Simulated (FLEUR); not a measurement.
# NaNiO2: from one collinear state to anisotropy, part 2 of 2

One state of NaNiO2 is converged without symmetry. Force theorems then give its anisotropy.

FLEUR MaX-R8.1; LDA (VWN) with U = 6.9 eV, J = 0.9 eV on Ni d; all-electron FLAPW, Dirac cores, scalar-relativistic bands. The settings are cheaper than careful work needs.

So far. Step 2 (Reference state): After 42 cycles the largest moment stands at 1.23 μB.

### Step 4. Anisotropy by the force theorem, rung 2

Level of this step: LDA (VWN) with U = 6.9 eV, J = 0.9 eV on Ni d; all-electron FLAPW, Dirac cores, scalar-relativistic bands with spin-orbit coupling, force theorem (FLEUR).

A second rung shows how far the first can be trusted.

The k list mae (kpts.xml, not shown) is a Γ-centred 14×14×7 mesh.

inp.xml reads:

```
<?xml version="1.0" encoding="UTF-8" standalone="no"?>
<fleurInput fleurInputVersion="0.39">
   <comment>
      NaNiO2
   </comment>
   <calculationSetup>
      <cutoffs Kmax="4.4" Gmax="13.2" GmaxXC="13.2" numbands="135"/>
      <scfLoop itmax="1" minDistance="0.0001" maxIterBroyd="15" imix="Anderson" alpha="0.05" precondParam="0.0" spinf="2.0" sdNocoIR="T"/>
      <coreElectrons ctail="F" frcor="F" kcrel="0" coretail_lmax="0"/>
      <xcFunctional name="vwn" relativisticCorrections="F"/>
      <magnetism jspins="2" l_noco="F" l_ss="F">
         <qss>0.0 0.0 0.0</qss>
         <mtNocoParams l_mperp="F" l_mtNocoPot="F" l_relaxSQA="F" mag_mixing_scheme="0" mix_RelaxWeightOffD="1.0" l_constrained="F" mix_constr="1.0"/>
         <sourceFreeMag l_sourceFree="F" l_scaleMag="F" mag_scale="1.0"/>
      </magnetism>
      <soc l_soc="T" theta="0.0" phi="0.0" spav="F"/>
      <expertModes spex="0" secvar="F"/>
      <geometryOptimization l_f="F" forcealpha="1.0" forcemix="BFGS" epsdisp="0.00001" epsforce="0.00001"/>
      <ldaU l_linMix="F" mixParam="0.05" spinf="1.0"/>
   </calculationSetup>
   <cell>
      <bzIntegration valenceElectrons="39.0" mode="gauss" fermiSmearingEnergy="0.01469973">
         <kPointListSelection listName="mae"/>
         <xi:include xmlns:xi="http://www.w3.org/2001/XInclude" href="kpts.xml"> </xi:include>
      </bzIntegration>
      <xi:include xmlns:xi="http://www.w3.org/2001/XInclude" href="sym.xml"> </xi:include>
      <bulkLattice scale="1.0">
         <bravaisMatrix>
            <row-1>    5.0361201220589997    -2.7023083581779996     0.0000000000000000</row-1>
            <row-2>    5.0361201220589997     2.7023083581779996     0.0000000000000000</row-2>
            <row-3>   -3.6994398489547748     0.0000000000000000     9.8946013357109095</row-3>
         </bravaisMatrix>
      </bulkLattice>
   </cell>
   <atomSpecies>
      <species name="Sodium (Na)" element="Na" atomicNumber="11">
         <mtSphere radius="2.63" gridPoints="869" logIncrement="0.013"/>
         <atomicCutoffs lmax="10" lnonsphr="8"/>
         <electronConfig flipSpins="F">
            <coreConfig>(1s1/2)</coreConfig>
            <valenceConfig>(2s1/2) (2p1/2) (2p3/2) (3s1/2)</valenceConfig>
            <stateOccupation state="(3s1/2)" spinUp="0.500000" spinDown="0.500000"/>
         </electronConfig>
         <energyParameters s="3" p="3" d="3" f="4"/>
         <lo type="SCLO" l="0" n="2" eDeriv="0"/>
         <lo type="SCLO" l="1" n="2" eDeriv="0"/>
      </species>
      <species name="Nickel (Ni2.001" element="Ni" atomicNumber="28">
         <mtSphere radius="2.3" gridPoints="761" logIncrement="0.016"/>
         <atomicCutoffs lmax="8" lnonsphr="6"/>
         <electronConfig flipSpins="F">
            <coreConfig>(1s1/2) (2s1/2) (2p1/2) (2p3/2)</coreConfig>
            <valenceConfig>(3s1/2) (3p1/2) (3p3/2) (4s1/2) (3d3/2) (3d5/2)</valenceConfig>
            <stateOccupation state="(3d3/2)" spinUp="2.0" spinDown="1.2"/>
            <stateOccupation state="(3d5/2)" spinUp="3.0" spinDown="1.8"/>
         </electronConfig>
         <energyParameters s="4" p="4" d="3" f="4"/>
         <ldaU l="2" U="6.9" J="0.9" l_amf="F"/>
         <lo type="SCLO" l="0" n="3" eDeriv="0"/>
         <lo type="SCLO" l="1" n="3" eDeriv="0"/>
      </species>
      <species name="Oxygen (O)" element="O" atomicNumber="8">
         <mtSphere radius="1.3" gridPoints="431" logIncrement="0.024"/>
         <atomicCutoffs lmax="6" lnonsphr="4"/>
         <electronConfig flipSpins="F">
            <coreConfig>(1s1/2)</coreConfig>
            <valenceConfig>(2s1/2) (2p1/2) (2p3/2)</valenceConfig>
            <stateOccupation state="(2p1/2)" spinUp="0.666667" spinDown="0.666667"/>
            <stateOccupation state="(2p3/2)" spinUp="1.333333" spinDown="1.333333"/>
         </electronConfig>
         <energyParameters s="2" p="2" d="3" f="4"/>
      </species>
   </atomSpecies>
   <atomGroups>
      <atomGroup species="Sodium (Na)">
         <relPos label="                   1">1.000/2.000 1.000/2.000 1.000/2.000</relPos>
         <force calculate="T" relaxXYZ="TTT"/>
         <nocoParams  alpha="0.0" beta="0.0"/>
      </atomGroup>
      <atomGroup species="Nickel (Ni2.001">
         <relPos label="                   2">.0000000000 .0000000000 .0000000000</relPos>
         <force calculate="T" relaxXYZ="TTT"/>
         <nocoParams  alpha="0.0" beta="0.0"/>
      </atomGroup>
      <atomGroup species="Oxygen (O)">
         <relPos label="                   3">.2780000000 .2780000000 -.2050000000</relPos>
         <force calculate="T" relaxXYZ="TTT"/>
         <nocoParams  alpha="0.0" beta="0.0"/>
      </atomGroup>
      <atomGroup species="Oxygen (O)">
         <relPos label="                   4">-.2780000000 -.2780000000 .2050000000</relPos>
         <force calculate="T" relaxXYZ="TTT"/>
         <nocoParams  alpha="0.0" beta="0.0"/>
      </atomGroup>
   </atomGroups>
   <output dos="F" band="F" slice="F">
      <bandDOS minEnergy="-.5*Htr" maxEnergy="0.5*Htr" sigma="0.015" storeEVData="T"/>
      <plotting iplot="0" polar="F">
         <plot TwoD="T" vec1="  1.0  0.0  0.0" vec2="  0.0  1.0  0.0" vec3="  0.0  0.0  1.0" zero="  0.0  0.0  0.0" file="plot"/>
      </plotting>
      <moessbauerParams electricFieldGradient="F" isomerShift="F" coreHyperfine="F" valenceHyperfine="F"/>
   </output>
   <forceTheorem>
      <MAE theta="0.3577925 1.5707963 1.5707963" phi="3.1415927 0.0 1.5707963"/>
   </forceTheorem>
</fleurInput>
```

Command:

```
> OMP_NUM_THREADS=1 mpirun -n 4 fleur_MPI -warn_only > fleur.log
```

The log of the run:

```text
[banner, memory and clock lines left out]
Welcome to FLEUR        (www.flapw.de)
      MaX-Release 8.1          (www.max-centre.eu)
************FLEUR-Warning*****************
Error message: k-point set is not compatible to missing time-reversal symmetry in calculation.
Error occurred in subroutine: gen_bz
Error from PE:0/4
Other PEs with error messages:
     1-k-point set is not compatible to missing time-reversal symmetry in calculation.
     2-k-point set is not compatible to missing time-reversal symmetry in calculation.
[...]
3-k-point set is not compatible to missing time-reversal symmetry in calculation.
*****************************************
 [... set-up left out ...]
 ********************************************************************
 Run finished successfully
 Stop message:
   Forcetheorem MAE
 ********************************************************************

--- out.xml (force theorem) ---
<Forcetheorem_MAE Angles="3" units="Htr">
            <Angle theta="0.3577925" phi="3.1415927" ev-sum="-25.925666114"/>
            <Angle theta="1.5707963" phi="0.0000000" ev-sum="-25.925665559"/>
            <Angle theta="1.5707963" phi="1.5707963" ev-sum="-25.925668071"/>
         </Forcetheorem_MAE>
```

Run time: 4.5 min. Hardware: 4 MPI ranks of Arm Neoverse V1, shared host; peak memory 2.9 GiB; 18 min of CPU time.

Anisotropy energies, by row:

```tsv
axis	x	y	z	band energy less the first axis' (meV a cell)
[001]	-0.3502	0	0.9367	0
[100]	1	0	0	0.0151
[010]	0	1	0	-0.05325
```

### Step 5. What came out

- reference state: ferromagnetic, with opposed induced moments
- largest sphere moment: 1.23 μB
- easy direction of those tried: [010]
- energy along [100] less [001], force theorem: 0.0151 meV a primitive cell

By the force theorem the moments prefer [010]; shape anisotropy is not in it. The difference for the second direction goes from 0.015 meV (mesh 8×8×4, 135 states, 3.6 min of CPU time) to 0.015 meV (mesh 14×14×7, 135 states, 18 min). Under a U the frozen occupation matrices make the force theorem rough. The state was typed, and no other order was converged beside it, so it need not be the ground state. The smearing is not Fermi–Dirac, so its width is no temperature.

[Logs and program files are shortened in this print: banners, set-up blocks, solver, clock and traceback lines can be left out without a mark of their own.]

[Logs are printed without paths, hosts, clocks, repeated set-up lines and the standing remarks that a program may print on its own settings, such as how far it seeks lower states.]

[Hosts, paths, dates, database ids (printed as entryN), source tags and the programs' standing remarks are cut or masked in the printed files.]

[Where a cell is said to come from a database of computed structures, the database is the Materials Project.]
